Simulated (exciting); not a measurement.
**Na2S: the S L₂,₃ edge from the Bethe–Salpeter equation**

Wanted: the near-edge spectrum and the bound core excitons at the S L₂,₃ edge of Na2S.

Calculated with exciting sodium; X-ray absorption, core-level Bethe-Salpeter equation, exchange and statically screened direct term, Tamm-Dancoff, all-electron LAPW+lo PBEsol.

The database entry behind the starting cell differs from later determinations by our own check (about 0.15 % long), so it need not match the best structure at ambient conditions.

**1. The structure**

Symmetry: Fm-3m, No. 225, cubic system. Conventional cell: a = 6.547 Å, b = 6.547 Å, c = 6.547 Å, α = 90.00°, β = 90.00°, γ = 90.00°. Nearest to S lie 8 Na at 2.83 Å. Nearest to Na lie 4 S at 2.83 Å. Farther neighbours and most contacts between anions are not listed.

Coordinates:

```cif
data_structure
_symmetry_space_group_name_H-M 'P 1'
_symmetry_Int_Tables_number 1
_cell_length_a 4.6294
_cell_length_b 4.6294
_cell_length_c 4.6294
_cell_angle_alpha 60.000
_cell_angle_beta 60.000
_cell_angle_gamma 60.000
_cell_volume 70.16
loop_
_atom_site_label
_atom_site_type_symbol
_atom_site_fract_x
_atom_site_fract_y
_atom_site_fract_z
_atom_site_occupancy
S1 S 0.00000 0.00000 0.00000 1
Na2 Na 0.75000 0.75000 0.75000 1
Na3 Na 0.25000 0.25000 0.25000 1
```

Differences between curves are given as r.m.s. difference over r.m.s. height.

**2. Ground state**

The species files are the program's own, with muffin-tin radii set in the input.

The input, input.xml:

```
<input>
  <title>Na2S</title>
  <structure speciespath="." autormt="false" epslat="1.0e-5">
    <crystal>
      <basevect>0.0000000000 6.1860184678 6.1860184678</basevect>
      <basevect>6.1860184678 0.0000000000 6.1860184678</basevect>
      <basevect>6.1860184678 6.1860184678 0.0000000000</basevect>
    </crystal>
    <species speciesfile="S.xml" rmt="2.300">
      <atom coord="0.0000000000 0.0000000000 0.0000000000"/>
    </species>
    <species speciesfile="Na.xml" rmt="2.300">
      <atom coord="0.7500000000 0.7500000000 0.7500000000"/>
      <atom coord="0.2500000000 0.2500000000 0.2500000000"/>
    </species>
  </structure>
  <groundstate do="fromscratch" xctype="GGA_PBE_SOL" ngridk="4 4 4" rgkmax="7" gmaxvr="14" nempty="8" swidth="0.001" maxscl="100" epsengy="1e-5"/>
</input>
```

Launch:

```
> OMP_NUM_THREADS=1 mpirun -n 2 exciting
```

The log of the run:

```text
EXCITING SODIUM started
********************************************************************************
* Ground-state run starting from atomic densities                              *
********************************************************************************
+ Starting initialization                                                      +
 Lattice vectors (cartesian) :
      0.0000000000      6.1860184678      6.1860184678
      6.1860184678      0.0000000000      6.1860184678
      6.1860184678      6.1860184678      0.0000000000
 Reciprocal lattice vectors (cartesian) :
     -0.5078537463      0.5078537463      0.5078537463
      0.5078537463     -0.5078537463      0.5078537463
      0.5078537463      0.5078537463     -0.5078537463
 Unit cell volume                           :     473.4385659237
 Brillouin zone volume                      :       0.5239332646
 Species :    1 (S)
     parameters loaded from                 :    S.xml
     name                                   :    sulphur
     nuclear charge                         :     -16.00000000
     electronic charge                      :      16.00000000
     atomic mass                            :   58452.74216000
     muffin-tin radius                      :       2.30000000
     # of radial points in muffin-tin       :     300
     atomic positions (lattice) :
       1 :   0.00000000  0.00000000  0.00000000
 Species :    2 (Na)
     parameters loaded from                 :    Na.xml
     name                                   :    sodium
     nuclear charge                         :     -11.00000000
     electronic charge                      :      11.00000000
     atomic mass                            :   41907.78700000
     muffin-tin radius                      :       2.30000000
     # of radial points in muffin-tin       :     300
     atomic positions (lattice) :
       1 :   0.75000000  0.75000000  0.75000000
       2 :   0.25000000  0.25000000  0.25000000
 Total number of atoms per unit cell        :       3
 Spin treatment                             :    spin-unpolarised
 Number of Bravais lattice symmetries       :      48
 Number of crystal symmetries               :      48
 k-point grid                               :       4    4    4
 Total number of k-points                   :       8
 k-point set is reduced with crystal symmetries
 R^MT_min * |G+k|_max (rgkmax)              :       7.00000000
 Species with R^MT_min                      :       1 (S)
 Maximum |G+k| for APW functions            :       3.04347826
 Maximum |G| for potential and density      :      14.00000000
 G-vector grid sizes                        :      40    40    40
 Total number of G-vectors                  :   22075
 Maximum angular momentum used for
     APW functions                          :       8
     computing H and O matrix elements      :       8
     potential and density                  :       8
     inner part of muffin-tin               :       2
 Total nuclear charge                       :     -38.00000000
 Total electronic charge                    :      38.00000000
 Total core charge                          :      14.00000000
 Total valence charge                       :      24.00000000
 Number of empty states                     :       8
 Total number of valence states             :      21
 Maximum Hamiltonian size                   :     249
 Maximum number of plane-waves              :     229
 Total number of local-orbitals             :      20
 Exchange-correlation type                  :      22
     PBEsol, Phys. Rev. Lett. 100, 136406 (2008)
     Generalised gradient approximation (GGA)
 Smearing scheme                            :    Gaussian
 Smearing width                             :       0.00100000
 Using multisecant Broyden potential mixing
+ Ending initialization                                                        +
********************************************************************************
* Groundstate module started                                                   *
********************************************************************************
 Output level for this task is set to normal
+ Self-consistent loop started                                                 +
 Density and potential initialised from atomic data
+ SCF iteration number :    1                                                  +
 Total energy                               :      -725.68542889
 _______________________________________________________________
 Fermi energy                               :        -0.00013648
 Kinetic energy                             :       722.79096238
 Coulomb energy                             :     -1395.31239480
 Exchange energy                            :       -51.51728392
 Correlation energy                         :        -1.64671255
 DOS at Fermi energy (states/Ha/cell)       :         0.00000000
 Electron charges :
     core                                   :        14.00000000
     core leakage                           :         0.00003585
     valence                                :        24.00000000
     interstitial                           :         2.65267384
     charge in muffin-tin spheres :
                  atom     1     S          :        15.20701476
                  atom     2    Na          :        10.07015570
                  atom     3    Na          :        10.07015570
     total charge in muffin-tins            :        35.34732616
     total charge                           :        38.00000000
 Estimated fundamental gap                  :         0.12942839
        valence-band maximum at    1      0.0000  0.0000  0.0000
     conduction-band minimum at    1      0.0000  0.0000  0.0000
[... further iterations ...]
| Convergence targets achieved. Performing final SCF iteration                 +
 Total energy                               :      -722.77955268
 _______________________________________________________________
 Fermi energy                               :         0.03273946
 Kinetic energy                             :       724.40763129
 Coulomb energy                             :     -1394.19028226
 Exchange energy                            :       -51.35076768
 Correlation energy                         :        -1.64613404
 DOS at Fermi energy (states/Ha/cell)       :         0.00000000
 Electron charges :
     core                                   :        14.00000000
     core leakage                           :         0.00003647
     valence                                :        24.00000000
     interstitial                           :         2.97775703
     charge in muffin-tin spheres :
                  atom     1     S          :        14.79391569
                  atom     2    Na          :        10.11416364
                  atom     3    Na          :        10.11416364
     total charge in muffin-tins            :        35.02224297
     total charge                           :        38.00000000
 Estimated fundamental gap                  :         0.08659375
        valence-band maximum at    1      0.0000  0.0000  0.0000
     conduction-band minimum at    1      0.0000  0.0000  0.0000
+ Self-consistent loop stopped                                                 +
 STATE.OUT is written
********************************************************************************
* Groundstate module stopped                                                   *
********************************************************************************
 Total time spent (seconds)                 :        14.13
- CAUTION! Warnings have been written in file WARNING.OUT !                    -
| EXCITING SODIUM stopped                                                      =
```

It took 15 s on 2 MPI ranks of Arm Neoverse V2, shared host.

The warnings file holds hints only, no warning.

The mesh shows a gap of 2.36 eV. Core levels (Dirac, from the valence top):

```csv
atom,level,energy (eV)
S,1s1/2,-2392.8
S,2s1/2,-202.6
S,2p1/2,-148.5
S,2p3/2,-147.2
Na,1s1/2,-1024.3
```

**3. A richer basis for the empty states**

Each species file gets more local orbitals, built from u and its energy derivative at 0.15 Ha and u at 0.9 Ha.

input.xml is that of step 2.

The input, SPECIES.xml, added lines:

```
<lo l="L">  <!-- L = 0, 1, 2 -->
  <wf matchingOrder="0" trialEnergy="0.1500" searchE="false"/>
  <wf matchingOrder="1" trialEnergy="0.1500" searchE="false"/>
  <wf matchingOrder="0" trialEnergy="0.9000" searchE="false"/>
</lo>
```

Launch:

```
> OMP_NUM_THREADS=1 mpirun -n 2 exciting
```

The log of the run:

```text
EXCITING SODIUM started
********************************************************************************
* Ground-state run starting from atomic densities                              *
********************************************************************************
+ Starting initialization                                                      +
[... lattice and species ...]
 Spin treatment                             :    spin-unpolarised
 Number of Bravais lattice symmetries       :      48
[...]
+ Self-consistent loop stopped                                                 +
 STATE.OUT is written
********************************************************************************
* Groundstate module stopped                                                   *
********************************************************************************
 Total time spent (seconds)                 :        13.32
- CAUTION! Warnings have been written in file WARNING.OUT !                    -
| EXCITING SODIUM stopped                                                      =
[key lines of the parts left out:]
Total energy                               :      -722.78015644
Fermi energy                               :         0.03321048
```

Wall time 15 s (2 MPI ranks).

Against the first ground state the total energy moves by -5 meV an atom and the gap by 0.00 eV.

[end of part 1 of 3]

[Banner, clock and machine lines of the logs are left out without a mark of their own.]

[Logs are printed without paths, hosts, clocks, repeated set-up lines and the standing remarks that a program may print on its own settings, such as how far it seeks lower states.]

[Hosts, paths, dates, database ids (printed as entryN), source tags and the programs' standing remarks are cut or masked in the printed files.]
